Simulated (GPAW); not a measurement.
## How the form of the self-energy moves the gap of Ga2O3 (C2/m)

It takes space group C2/m (No. 12, monoclinic). The conventional cell has a = 12.214 Å, b = 3.037 Å, c = 5.798 Å, α = 90.00°, β = 103.83°, γ = 90.00°. Nearest to Ga lie 4 O at 1.83 to 1.86 Å. Ga has 6 O at 1.94 to 2.07 Å nearest. O has 3 Ga at 1.83 to 1.94 Å nearest. Nearest to O lie 4 Ga at 1.86 to 2.07 Å. Nearest to O lie 3 Ga at 1.83 to 1.94 Å. Farther neighbours and most contacts between anions are not listed.

```
method                         : DFT, PBE, plane waves, PAW (and 1 further level or step)
program                        : GPAW 26.7.0
settings of one run            : cutoff 600 eV, GPAW PAW setups 1.2.1 data release, 4×4×4 k-mesh, nbands 134
cost                           : 3 runs, 34 min in all on 4 MPI ranks of Arm Neoverse V1, shared host (the runs of this entry)
notes                          : The cell and positions come from the Crystallography Open Database and are kept as given unless a step says otherwise. Limits: no spin-orbit coupling. Bands and cutoff are finite, so the gap is not at the basis limit. The miss can reach some tenths of an eV and take either sign; the mesh is an error of its own. Mesh or cutoff lie under what a gap needs, so these runs test behaviour and cost; their gaps are not to be quoted.
G0W0, Godby-Needs plasmon pole : 4.349 eV
G0W0 with rALDA vertex         : 4.811 eV
known limits                   : not at the basis limit; no spin-orbit coupling
```

G0W0 with rALDA vertex: +0.462 eV against G0W0, Godby-Needs plasmon pole, at other bands or cutoff, so not like for like. With the rALDA kernel as a vertex the gap is 4.07 eV (in the polarisability), 4.69 eV (in the self-energy) and 4.44 eV (in both), against 4.35 eV without.

[Paths, hosts, dates, memory and timing lines, banners, echoed tables and standing remarks are left out of the program output.]

[Logs are printed without paths, hosts, clocks, repeated set-up lines and the standing remarks that a program may print on its own settings, such as how far it seeks lower states.]

[Runs of the session that timed out or met a known fault of the program may be left out.]

[Hosts, paths, dates, database ids (printed as entryN), source tags and the programs' standing remarks are cut or masked in the printed files.]
